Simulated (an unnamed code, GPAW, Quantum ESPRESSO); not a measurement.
# Bands by layer and vacuum level of bilayer T-MgBr2

Wanted: the bands by layer, the work function or ionisation potential, and valence spectra of bilayer T-MgBr2.

Method: DFT, PBEsol, plane-wave PAW, default files, scalar-relativistic, in the first sound run; inputs show where later runs differ, in the unnamed code, Quantum ESPRESSO 7.5 and GPAW 26.7.0.

Report form: the programs' logs are mostly left out.

The database entry behind the starting cell has ideal inner coordinates that were not refined, so it need not match the best structure at ambient conditions.

### Step 1. The structure

Symmetry: P-3m1, No. 164, trigonal system. The conventional cell has a = 3.810 Å, b = 3.810 Å, c = 6.260 Å, α = 90.00°, β = 90.00°, γ = 120.00°. Nearest to Br lie 3 Mg at 2.70 Å. Nearest to Mg lie 6 Br at 2.70 Å. Farther neighbours and most contacts between anions are not listed.

### Step 2. The crystal that the slab is cut from

The crystal itself, as given and without relaxation, is the reference for what the surface changes.

input.yaml

```yaml
crystal:
  lattice:
    - [3.81, 0.0, 0.0]
    - [-1.905, 3.2995567884, 0.0]
    - [0.0, 0.0, 6.26]
  atoms:
    - { symbol: Br, position: [0.6666666667, 0.3333333333, 0.75] }
    - { symbol: Br, position: [0.3333333333, 0.6666666667, 0.25] }
    - { symbol: Mg, position: [0.0, 0.0, 0.0] }
kpoints:
  mp_grid: { grid: [6, 6, 4] }
scf:
  occupations: { method: fermi_dirac, width: 0.02 }
  n_extra_bands: 4
hamiltonian:
  xc: pbesol
  pseudopotentials: { kind: paw }
output:
  forces: true
  stress: true
```

Run with:

```
> dft run input.yaml --threads 8 --pin off --max-ram 14336MiB --backend cpu --events-out ev --progress --plain --runs-dir out
```

Wall time 1.5 s (8 threads of AMD EPYC 7B13 (Zen 3), shared host); peak memory 0.43 GiB; 2.8 s of CPU time.

This step gave:

```
free energy         : -7389.4862 eV
Fermi energy        : 4.846 eV
gap by band count   : 4.118 eV
symmetry operations : 12
pressure            : -0.9243 GPa
```

The largest force, 0.40 eV/Å, shows that the atoms would still move at this level, mesh and basis.

### Step 3. Relaxing the atoms

System of this step: MgBr2. The cell holds 6 atoms: 4 Br and 2 Mg. Cell: a = 3.810 Å, b = 3.810 Å, c = 24.390 Å, α = 90.0°, β = 90.0°, γ = 120.0°. It derives from MgBr2. How the cell was made: sheets cut from a layered crystal; 2 sheets. Regions: L1, 1 atom (1 Br); L2, 1 atom (1 Mg); L3, 1 atom (1 Br); rest, 3 atoms (2 Br and 1 Mg). Vacuum lies along c.

Levels and vacuum steps follow bond lengths, so the atoms are relaxed first. A dispersion term is on, which sets the spacing of the sheets.

input.yaml

```yaml
crystal:
  lattice:
    - [3.81, 0.0, 0.0]
    - [-1.905, 3.299556788, 0.0]
    - [0.0, 0.0, 24.39]
  atoms:
    - { symbol: Br, position: [0.333333333, 0.666666667, 0.692496925] }
    - { symbol: Mg, position: [0.0, 0.0, 0.628331283] }
    - { symbol: Br, position: [0.666666667, 0.333333333, 0.564165642] }
    - { symbol: Br, position: [0.333333333, 0.666666667, 0.435834358] }
    - { symbol: Mg, position: [0.0, 0.0, 0.371668717] }
    - { symbol: Br, position: [0.666666667, 0.333333333, 0.307503075] }
kpoints:
  mp_grid: { grid: [6, 6, 1] }
scf:
  occupations: { method: fermi_dirac, width: 0.02 }
  n_extra_bands: 8
hamiltonian:
  xc: pbesol
  pseudopotentials: { kind: paw }
  dispersion: d3bj
output:
  forces: true
  write_potential: true
  volumetric_format: []
relax:
  f_tol: 0.03
  max_steps: 45
```

Elapsed: 2.9 s, on 8 threads; peak memory 0.73 GiB; 18 s of CPU time.

Step by step:

| step | energy less that of the first step (eV) | largest force component (eV/Å) |
| --- | --- | --- |
| 1 | 0.0000 | 0.3808 |
| 2 | -0.0129 | 0.4045 |
| 3 | -0.0508 | 0.0680 |
| 4 | -0.0556 | 0.0171 |
| 5 | -0.0567 | 0.0093 |

The run keeps the 12 symmetry operations that it works with, so distortions that break them were not tested.

The atoms that moved most (Å):

| atom | dx | dy | dz | length |
| --- | --- | --- | --- | --- |
| Br6 | 0.000 | 0.000 | 0.182 | 0.182 |
| Br1 | 0.000 | 0.000 | -0.182 | 0.182 |
| Mg2 | 0.000 | 0.000 | -0.116 | 0.116 |
| Mg5 | 0.000 | 0.000 | 0.116 | 0.116 |
| Br4 | 0.000 | 0.000 | 0.045 | 0.045 |
| Br3 | 0.000 | 0.000 | -0.045 | 0.045 |

The relaxed structure:

```xyz
6
Lattice="3.8100 0.0000 0.0000 -1.9050 3.2996 0.0000 0.0000 0.0000 24.3900" Properties=species:S:1:pos:R:3
Br    0.0000    2.1997   16.7083
Mg    0.0000    0.0000   15.2086
Br    1.9050    1.0999   13.7155
Br    0.0000    2.1997   10.6745
Mg    0.0000    0.0000    9.1814
Br    1.9050    1.0999    7.6817
```

This step gave:

* free energy: -14780.1480 eV
* Fermi energy: 0.1110 eV
* gap on the k-mesh: 4.643 eV
* ionisation potential, upper face: 7.335 eV
* upper vacuum level less the lowest empty level (Kohn–Sham affinity): 2.692 eV
* ionisation potential, lower face: 7.335 eV

The relaxation ends 9.5 meV an atom lower, with a largest force component of 0.0093 eV/Å.

### Step 4. Layer-resolved bands, DOS and potential

The main run: bands along the zone's path, each state's share in the top and middle regions, the DOS and the planar potential.

input.yaml

```yaml
crystal:
  lattice:
    - [3.8099999998, 0.0, 0.0]
    - [-1.9049999999, 3.2995567882, 0.0]
    - [0.0, 0.0, 24.39]
  atoms:
    - { symbol: Br, position: [0.3333333333, 0.6666666667, 0.685046659] }
    - { symbol: Mg, position: [0.0, 0.0, 0.6235589654] }
    - { symbol: Br, position: [0.6666666667, 0.3333333333, 0.5623396977] }
    - { symbol: Br, position: [0.3333333333, 0.6666666667, 0.4376603023] }
    - { symbol: Mg, position: [0.0, 0.0, 0.3764410346] }
    - { symbol: Br, position: [0.6666666667, 0.3333333333, 0.314953341] }
kpoints:
  mp_grid: { grid: [12, 12, 1] }
scf:
  occupations: { method: fermi_dirac, width: 0.02 }
  n_extra_bands: 10
hamiltonian:
  xc: pbesol
  pseudopotentials: { kind: paw }
output:
  forces: true
  write_potential: true
  volumetric_format: []
  efg: { contact_densities: true }
  dos:
    projected: true
    de: 0.05
    e_range: [-30, 12]
    method: { smearing: { sigma: 0.12, scheme: gaussian } }
  eigenstates:
    kpoints:
      - [0.33333333, 0.33333333, 0.0]
      - [0.31666667, 0.31666667, 0.0]
      - [0.3, 0.3, 0.0]
      - [0.28333333, 0.28333333, 0.0]
      - [0.26666667, 0.26666667, 0.0]
      - [0.25, 0.25, 0.0]
      # [... 40 more points ...]
      - [0.36666667, 0.26666667, 0.0]
      - [0.35, 0.3, 0.0]
    e_range: [-8.0, 6.0]
    unfold:
      supercell_matrix: [[1, 0, 0], [0, 1, 0], [0, 0, 1]]
      layers:
        axis: 3
        edges: [0.150951, 0.407051, 0.407902, 0.592098, 0.592949, 0.849048]
```

Elapsed: 4.8 s, on 8 threads; peak memory 0.99 GiB.

This step gave:

```
free energy                                    : -14779.0027 eV
Fermi energy                                   : 0.1263 eV
gap on the k-mesh                              : 4.644 eV
zero of energy                                 : valence-band maximum
share of occupied states in no projected shell : 0.0117 of the occupied states in the window
ionisation potential, upper face               : 7.336 eV
ionisation potential, lower face               : 7.336 eV
```

A(k,E), total over k along the path and E. Zero: valence-band maximum.

Ten even steps from '0' (0.05 eV⁻¹) to '9' (7.54 eV⁻¹), each cell a mean:
```
111223455332222332112223333111
111122222321112333322222221111
111111122123222223322111112211
000000001222222210012222221000
000000000011111000000000000000
000000000000100000000000000000
000000000000000000000000000000
000000000000000000000000000000
000000000000000000000000000000
000000000000000000000000000000
000000000000000000000000000000
000000000000000000000000000000
000001112345654332111000000000
333334567899999866665555543333
333455545543334555555556554433
234433343210001133333333444432
544433321000000012321111112445
654443322211111222333322233356
222221111111111111112333333322
000000000000000000000011100000
000000000000000000000000000000
000000000000000000000000000000
```
Columns: k along the path (Å⁻¹) from 0 to 2.60; rows upwards: E (eV) from -5.35 to 7.56.

A(k,E), top over k along the path and E. Zero: valence-band maximum.

Values in eV⁻¹, 12 rows by 16 columns, each cell a mean:
```
0.40 0.47 0.67 0.95 0.96 0.66 0.50 0.55 0.82 0.73 0.65 0.72 0.78 0.79 0.45 0.39
0.36 0.41 0.38 0.39 0.54 0.58 0.53 0.58 0.57 0.60 0.63 0.57 0.49 0.53 0.51 0.37
0.04 0.04 0.04 0.04 0.08 0.31 0.48 0.41 0.17 0.07 0.10 0.22 0.32 0.15 0.05 0.04
0.02 0.02 0.02 0.02 0.03 0.04 0.07 0.06 0.03 0.03 0.03 0.03 0.04 0.03 0.02 0.02
0.02 0.02 0.02 0.02 0.03 0.03 0.04 0.03 0.03 0.03 0.02 0.02 0.03 0.02 0.02 0.02
0.03 0.03 0.03 0.04 0.05 0.06 0.07 0.06 0.05 0.04 0.04 0.04 0.04 0.03 0.03 0.03
0.09 0.09 0.12 0.17 0.26 0.42 0.58 0.50 0.34 0.23 0.16 0.13 0.11 0.10 0.09 0.08
0.84 0.82 0.99 1.20 1.40 1.70 1.66 1.70 1.57 1.30 1.19 1.16 1.15 1.04 0.89 0.85
0.77 0.97 0.96 0.93 0.79 0.34 0.21 0.25 0.55 0.84 0.77 0.77 0.78 0.90 0.95 0.77
1.23 1.02 0.87 0.68 0.51 0.45 0.42 0.43 0.48 0.61 0.80 0.67 0.58 0.62 0.86 1.22
0.19 0.21 0.16 0.11 0.11 0.15 0.18 0.17 0.13 0.11 0.18 0.37 0.46 0.44 0.32 0.19
0.04 0.03 0.03 0.03 0.02 0.02 0.02 0.02 0.02 0.03 0.03 0.04 0.04 0.04 0.04 0.04
```
Columns: k along the path (Å⁻¹) from 0 to 2.60; rows upwards: E (eV) from -5.35 to 7.56.

A(k,E), middle over k along the path and E. Zero: valence-band maximum.

Ten even steps from '0' (0.02 eV⁻¹) to '9' (3.33 eV⁻¹), each cell a mean:
```
001112222100000011011111122100
011111111210001222222222221000
111111111122222112221111111111
000000000111111110011221210000
000000000011111000000000000000
000000000000000000000000000000
000000000000000000000000000000
000000000000000000000000000000
000000000000000000000000000000
000000000000000000000000000000
000000000000000000000000000000
000000000000000000000000000000
000001112345554322111000000000
333334567899999865555554443333
333345444543234555544455443333
233333333210000132222333344332
444333321000000012221110112444
554343221111111112233222222345
222221101111111110112333333322
000000000000000000000011100000
000000000000000000000000000000
000000000000000000000000000000
```
Columns: k along the path (Å⁻¹) from 0 to 2.60; rows upwards: E (eV) from -5.35 to 7.56.

Peaks of A(k,E) at the labelled points: for each region the eleven nearest the zero at most, each over 6 % of that point's highest, and the highest may be left out; weight and spread sum the levels within three half widths or 0.3 eV, so near peaks share levels. Peaks of the spectral function, the first 40 of 63 rows:

| point | weight on | E (eV) | A (1/eV) | weight near the peak | rms spread of levels (eV) |
| --- | --- | --- | --- | --- | --- |
| K | total | -2.63 | 5.302 | 6 | 0.271 |
| K | total | -2.41 | 5.147 | 6 | 0.311 |
| K | total | -1.93 | 3.412 | 4 | 0.278 |
| K | total | -0.89 | 4.072 | 4 | 0.206 |
| K | total | -0.51 | 3.962 | 4 | 0.206 |
| K | total | 6.13 | 1.839 | 2 | 0.275 |
| K | total | 6.67 | 1.891 | 2 | 0.275 |
| K | top | -2.39 | 1.654 | 1.84 | 0.314 |
| K | top | -1.95 | 1.026 | 1.28 | 0.269 |
| K | top | -0.89 | 1.313 | 1.22 | 0.205 |
| K | top | -0.51 | 1.136 | 1.22 | 0.205 |
| K | top | 6.13 | 0.633 | 0.721 | 0.274 |
| K | top | 6.67 | 0.707 | 0.721 | 0.274 |
| K | middle | -2.63 | 2.323 | 2.403 | 0.259 |
| K | middle | -1.79 | 1.376 | 1.428 | 0.281 |
| K | middle | -0.87 | 1.433 | 1.541 | 0.204 |
| K | middle | -0.49 | 1.676 | 1.541 | 0.204 |
| K | middle | 6.13 | 0.564 | 0.551 | 0.272 |
| K | middle | 6.67 | 0.47 | 0.551 | 0.272 |
| Γ | total | -3.27 | 1.873 | 2 | 0.261 |
| Γ | total | -2.75 | 1.908 | 2 | 0.261 |
| Γ | total | -0.33 | 8.66 | 10 | 0.271 |
| Γ | total | -0.07 | 9.611 | 9 | 0.172 |
| Γ | total | 4.65 | 1.865 | 1 | 0 |
| Γ | total | 5.27 | 2.05 | 1 | 0 |
| Γ | total | 5.95 | 3.455 | 2 | 0.001 |
| Γ | total | 7.17 | 2.821 | 2 | 0.092 |
| Γ | top | -3.25 | 0.572 | 0.681 | 0.258 |
| Γ | top | -2.75 | 0.706 | 0.681 | 0.258 |
| Γ | top | -0.87 | 0.883 | 1.323 | 0.237 |
| Γ | top | -0.07 | 2.822 | 2.492 | 0.165 |
| Γ | top | 4.65 | 0.577 | 0.305 | 0 |
| Γ | top | 5.27 | 0.753 | 0.392 | 0 |
| Γ | top | 5.95 | 0.943 | 0.535 | 0.001 |
| Γ | top | 7.21 | 0.87 | 0.618 | 0.091 |
| Γ | middle | -3.27 | 0.72 | 0.629 | 0.25 |
| Γ | middle | -2.77 | 0.49 | 0.629 | 0.25 |
| Γ | middle | -0.35 | 3.995 | 4.305 | 0.251 |
| Γ | middle | -0.07 | 3.932 | 3.983 | 0.179 |
| Γ | middle | 4.65 | 0.687 | 0.384 | 0 |

The DOS has structure finer than the step of the table below, so its rows give means over 1 eV, whole bins alone (the curve runs from -15.6 to 8.42 eV). Peaks (eV: height): total -13.0: 17.8, -3.1: 7.39, -0.5: 16.0, 7.6: 7.75; Br 4p -2.8: 6.47, -0.5: 15.8; Br 4s -13.0: 17.5; Mg 3s -13.5: 0.659, -3.2: 1.19, 5.6: 1.46, 6.1: 2.69; Mg 3p* 6.7: 3.95, 7.6: 7.31.

* holds the states left over by the projection beside any projected weight of its own. The DOS by E, zero at the valence-band maximum; means over each step; values in states/eV/cell:

| E (eV) | total | Br 4p | Br 4s | Mg 3s | Mg 3p* |
| --- | --- | --- | --- | --- | --- |
| -15 | 0 | 0 | 0 | 0 | 0 |
| -14 | 0.777 | 0.00526 | 0.604 | 0.167 | 1.3e-5 |
| -13 | 7.22 | 0.0406 | 6.93 | 0.244 | 1.7e-4 |
| -12 | 4.7e-5 | 0 | 4.7e-5 | 0 | 0 |
| -11 | 0 | 0 | 0 | 0 | 0 |
| -10 | 0 | 0 | 0 | 0 | 0 |
| -9 | 0 | 0 | 0 | 0 | 0 |
| -8 | 0 | 0 | 0 | 0 | 0 |
| -7 | 0 | 0 | 0 | 0 | 0 |
| -6 | 0 | 0 | 0 | 0 | 0 |
| -5 | 0 | 0 | 0 | 0 | 0 |
| -4 | 0.181 | 0.143 | 0.00216 | 0.0350 | 0.00114 |
| -3 | 5.86 | 4.95 | 0.164 | 0.674 | 0.0738 |
| -2 | 4.10 | 3.94 | 0.0151 | 0.0433 | 0.103 |
| -1 | 8.83 | 8.64 | 0.0178 | 0.0297 | 0.149 |
| 0 | 5.03 | 4.97 | 0.00516 | 0.00460 | 0.0474 |
| 1 | 0 | 0 | 0 | 0 | 0 |
| 2 | 0 | 0 | 0 | 0 | 0 |
| 3 | 0 | 0 | 0 | 0 | 0 |
| 4 | 0.00125 | 1.7e-4 | 2.7e-4 | 7.3e-4 | 8.4e-5 |
| 5 | 0.375 | 0.0635 | 0.0397 | 0.208 | 0.0644 |
| 6 | 3.62 | 0.643 | 0.158 | 1.74 | 1.08 |
| 7 | 4.07 | 0.148 | 0.0246 | 0.301 | 3.60 |

This run's widths, added to any smearing of the DOS itself: Gaussian 0.6 eV, Lorentzian 0.2 eV plus 0.05 an eV of depth. Table of intensity by binding energy, zero at the valence-band maximum; values in % of the maximum within 13 eV:

| binding energy (eV) | 21.2 eV | 40.8 eV | 60 eV | 1486.7 eV | 5414.7 eV |
| --- | --- | --- | --- | --- | --- |
| -1 | 2.87 | 2.87 | 2.22 | 2.98 | 1.94 |
| 0 | 48.1 | 47.1 | 34.0 | 48.5 | 30.3 |
| 1 | 84.6 | 86.2 | 62.7 | 84.3 | 52.7 |
| 2 | 43.7 | 43.9 | 33.1 | 44.3 | 28.1 |
| 3 | 45.4 | 46.5 | 41.7 | 49.3 | 32.9 |
| 4 | 6.21 | 6.37 | 6.03 | 6.92 | 4.71 |
| 5 | 1.36 | 1.44 | 1.56 | 1.71 | 1.33 |
| 6 | 0.675 | 0.764 | 1.08 | 1.06 | 0.968 |
| 7 | 0.414 | 0.528 | 1.03 | 0.915 | 0.971 |
| 8 | 0.283 | 0.442 | 1.22 | 0.985 | 1.18 |
| 9 | 0.206 | 0.450 | 1.71 | 1.29 | 1.68 |
| 10 | 0.158 | 0.582 | 2.83 | 2.04 | 2.80 |
| 11 | 0.124 | 1.06 | 6.06 | 4.27 | 6.03 |
| 12 | - | 3.59 | 22.6 | 15.6 | 22.4 |
| 13 | - | 15.9 | 101 | 70.8 | 102 |
| 14 | - | 5.66 | 34.6 | 24.5 | 35.0 |
| 15 | - | 1.29 | 7.71 | 5.45 | 7.76 |

Maxima picked by a test of local sharpness, so broad peaks and shoulders can be missing; peaks within 0.45 eV of a curve's cut are left out. Valence peaks, by row:

| photon energy (eV) | binding energy (eV) | height (% of the maximum within 13 eV) | main shell | its share (%) |
| --- | --- | --- | --- | --- |
| 21.2 | 2.801 | 48.09 | Br 4p | 99.6 |
| 21.2 | 0.5508 | 100 | Br 4p | 99.98 |
| 40.8 | 13.1 | 16.2 | Br 4s | 93.29 |
| 40.8 | 2.801 | 49.01 | Br 4p | 94.94 |
| 40.8 | 0.6008 | 100 | Br 4p | 99.61 |
| 60 | 13.1 | 103 | Br 4s | 97.59 |
| 60 | 2.901 | 42.73 | Br 4p | 75.98 |
| 60 | 0.6008 | 72.23 | Br 4p | 97.87 |
| 1487 | 13.1 | 72.05 | Br 4s | 98.89 |
| 1487 | 2.851 | 51.58 | Br 4p | 92.83 |
| 1487 | 0.5508 | 100 | Br 4p | 99.57 |
| 5415 | 13.1 | 103.4 | Br 4s | 99.5 |
| 5415 | 2.851 | 34.22 | Br 4p | 87.08 |
| 5415 | 0.5508 | 62.4 | Br 4p | 99.11 |

The planar mean, electrostatic potential oscillates, so the rows of the table below give means over windows of 1 Å about each position, cut where the curve ends. Its maxima inside the range that stand out by 2 % of the span (Å: eV): 8.5: -0.713, 9.9: -0.938, 12.2: 6.66, 14.5: -0.938, 15.9: -0.713. Its minima: 7.7: -7.32, 9.2: -5.40, 10.6: -7.32, 13.8: -7.32, 15.2: -5.40, 16.7: -7.32.

From the valence-band maximum. Table of planar mean, electrostatic potential by z; means over each step:

z (Å), planar mean, electrostatic potential (eV) and a bar from the least value:
```
        0       7.34 ##############################
        1       7.34 ##############################
        2       7.34 ##############################
        3       7.34 ##############################
        4       7.34 ##############################
        5       7.32 ##############################
        6       7.03 #############################
        7       1.05 ###############
        8      -4.98 #
        9      -3.58 ####
       10      -3.21 #####
       11      -3.38 ####
       12       6.07 ###########################
       13       1.40 ################
       14      -5.22 
       15      -3.51 ####
       16      -3.03 #####
       17      -3.70 ####
       18       6.24 ###########################
       19       7.29 ##############################
       20       7.33 ##############################
       21       7.34 ##############################
       22       7.34 ##############################
       23       7.34 ##############################
       24       7.34 ##############################
```

Shapes are the site's partial DOS without matrix elements, which overweights lines from ligand s bands. The intensity by emission energy less the core level's binding energy, zero at the valence-band maximum; read off at these points; values in % of the unpolarised maximum:

| emission energy less the core level's binding energy (eV) | Br K-beta valence | Br K-beta valence, E along x | Br K-beta valence, E along y | Br K-beta valence, E along z | Br L3-N1 | Mg L2,3 |
| --- | --- | --- | --- | --- | --- | --- |
| -15.50 | 1.26 | 1.24 | 1.24 | 1.30 | 12.9 | 1.25 |
| -15.00 | 1.38 | 1.35 | 1.35 | 1.44 | 19.6 | 2.19 |
| -14.50 | 1.52 | 1.48 | 1.48 | 1.60 | 31.8 | 4.80 |
| -14.00 | 1.67 | 1.62 | 1.62 | 1.78 | 54.4 | 15.1 |
| -13.50 | 1.84 | 1.77 | 1.77 | 1.97 | 86.1 | 32.7 |
| -13.00 | 1.99 | 1.92 | 1.92 | 2.12 | 98.9 | 21.0 |
| -12.50 | 2.12 | 2.07 | 2.07 | 2.23 | 72.6 | 6.80 |
| -12.00 | 2.27 | 2.24 | 2.24 | 2.34 | 42.3 | 2.73 |
| -11.50 | 2.45 | 2.43 | 2.43 | 2.49 | 25.0 | 1.47 |
| -11.00 | 2.68 | 2.67 | 2.67 | 2.69 | 15.9 | 0.934 |
| -10.50 | 2.96 | 2.96 | 2.96 | 2.95 | 10.9 | 0.654 |
| -10.00 | 3.30 | 3.32 | 3.32 | 3.27 | 7.88 | 0.493 |
| -9.50 | 3.72 | 3.74 | 3.74 | 3.67 | 5.95 | 0.393 |
| -9.00 | 4.23 | 4.26 | 4.26 | 4.15 | 4.65 | 0.330 |
| -8.50 | 4.86 | 4.91 | 4.91 | 4.76 | 3.74 | 0.291 |
| -8.00 | 5.65 | 5.71 | 5.71 | 5.51 | 3.08 | 0.269 |
| -7.50 | 6.65 | 6.74 | 6.74 | 6.47 | 2.58 | 0.263 |
| -7.00 | 7.95 | 8.07 | 8.07 | 7.71 | 2.21 | 0.272 |
| -6.50 | 9.68 | 9.85 | 9.85 | 9.36 | 1.93 | 0.302 |
| -6.00 | 12.0 | 12.3 | 12.3 | 11.6 | 1.73 | 0.362 |
| -5.50 | 15.4 | 15.7 | 15.7 | 14.7 | 1.59 | 0.479 |
| -5.00 | 20.2 | 20.7 | 20.7 | 19.3 | 1.53 | 0.723 |
| -4.50 | 27.4 | 28.1 | 28.1 | 26.0 | 1.61 | 1.34 |
| -4.00 | 37.7 | 38.7 | 38.7 | 35.8 | 1.98 | 4.19 |
| -3.50 | 51.0 | 52.2 | 52.2 | 48.6 | 2.93 | 47.1 |
| -3.00 | 64.7 | 66.1 | 66.1 | 61.8 | 3.85 | 92.0 |
| -2.50 | 76.2 | 77.9 | 77.9 | 72.8 | 3.13 | 17.5 |
| -2.00 | 86.2 | 87.9 | 87.9 | 82.9 | 2.07 | 6.94 |
| -1.50 | 95.4 | 96.3 | 96.3 | 93.5 | 1.58 | 5.74 |
| -1.08 | 99.8 | 99.4 | 99.4 | 101 | 1.35 | 3.99 |
| -1.00 | 99.9 | 99.2 | 99.2 | 101 | 1.31 | 3.85 |
| -0.78 | 99.0 | 97.4 | 97.4 | 102 | 1.20 | 3.45 |
| -0.50 | 94.3 | 91.8 | 91.8 | 99.4 | 1.06 | 2.26 |
| 0.00 | 77.3 | 74.2 | 74.2 | 83.5 | 0.824 | 0.576 |
| 0.50 | 56.4 | 53.9 | 53.9 | 61.4 | 0.646 | 0.216 |
| 1.00 | 39.5 | 37.8 | 37.8 | 42.9 | 0.543 | 0.166 |

Shapes are the site's partial DOS without matrix elements, which overweights lines from ligand s bands. Emission peaks, by row:

| line | energy (eV) | height (%) |
| --- | --- | --- |
| Br K-beta valence | -1.001 | 100 |
| Br K-beta valence, E along x | -1.101 | 99.36 |
| Br K-beta valence, E along y | -1.101 | 99.36 |
| Br K-beta valence, E along z | -0.8008 | 102.3 |
| Br L3-N1 | -13.1 | 100 |
| Mg L2,3 | -13.45 | 33.23 |
| Mg L2,3 | -3.101 | 100 |

The broadened DOS, unweighted empty DOS by E, zero at the valence-band maximum; read off at these points:

| E (eV) | broadened DOS, unweighted empty DOS (states/eV/cell) |
| --- | --- |
| 3.50 | 0 |
| 4.00 | 0.00154 |
| 4.50 | 0.0489 |
| 5.00 | 0.320 |
| 5.50 | 1.74 |
| 6.00 | 3.75 |
| 6.50 | 4.02 |
| 7.00 | 4.00 |
| 7.50 | 5.56 |
| 7.67 | 5.87 |

The spectra weight each projected shell by its atomic cross section (Dirac–Hartree–Slater) and angular factor, for linear light with the analyser at 30° from the polarisation. Broadening, on top of any smearing of the DOS itself: a Gaussian of 0.6 eV and a Lorentzian of 0.2 eV plus 0.05 times the binding energy (full widths), Fermi edge at 77 K. Each atom is damped by exp[−depth/(λ cos θ)], θ = 60° from the normal, λ from the universal curve. Curves are cut 10 eV under the photon energy, above any shell that the free atom's threshold puts out of reach, or at the lower edge of the window: 11.2 eV at 21.2 eV, 15.6 eV at 40.8 eV, 15.6 eV at 60 eV, 15.6 eV at 1486.7 eV and 15.6 eV at 5414.7 eV. A star in tables and legends marks shells that hold the states left over by the projection (1.2 % of the filled ones), a stand-in for orbitals that the files don't project on. Dipole terms alone, which is rough above 3 keV; no background, satellites or final-state effects.

How the area divides among the shells (%):

| shell | 21.2 eV | 40.8 eV | 60 eV | 1486.7 eV | 5414.7 eV |
| --- | --- | --- | --- | --- | --- |
| Br 4s | 0.0 | 10.2 | 49.9 | 35.1 | 55.6 |
| Br 4p | 99.9 | 87.7 | 45.6 | 64.2 | 43.8 |
| Mg 3s | 0.1 | 1.8 | 3.9 | 0.8 | 0.6 |

[end of part 1 of 3]

[Logs are printed without paths, hosts, clocks, repeated set-up lines and the standing remarks that a program may print on its own settings, such as how far it seeks lower states.]

[Hosts, paths, dates, database ids (printed as entryN), source tags and the programs' standing remarks are cut or masked in the printed files.]

[Maps of the electrostatic potential energy from the unnamed code leave out the sawtooth potential of an applied field or a dipole correction, so their vacuum need not be flat; work functions include it.]
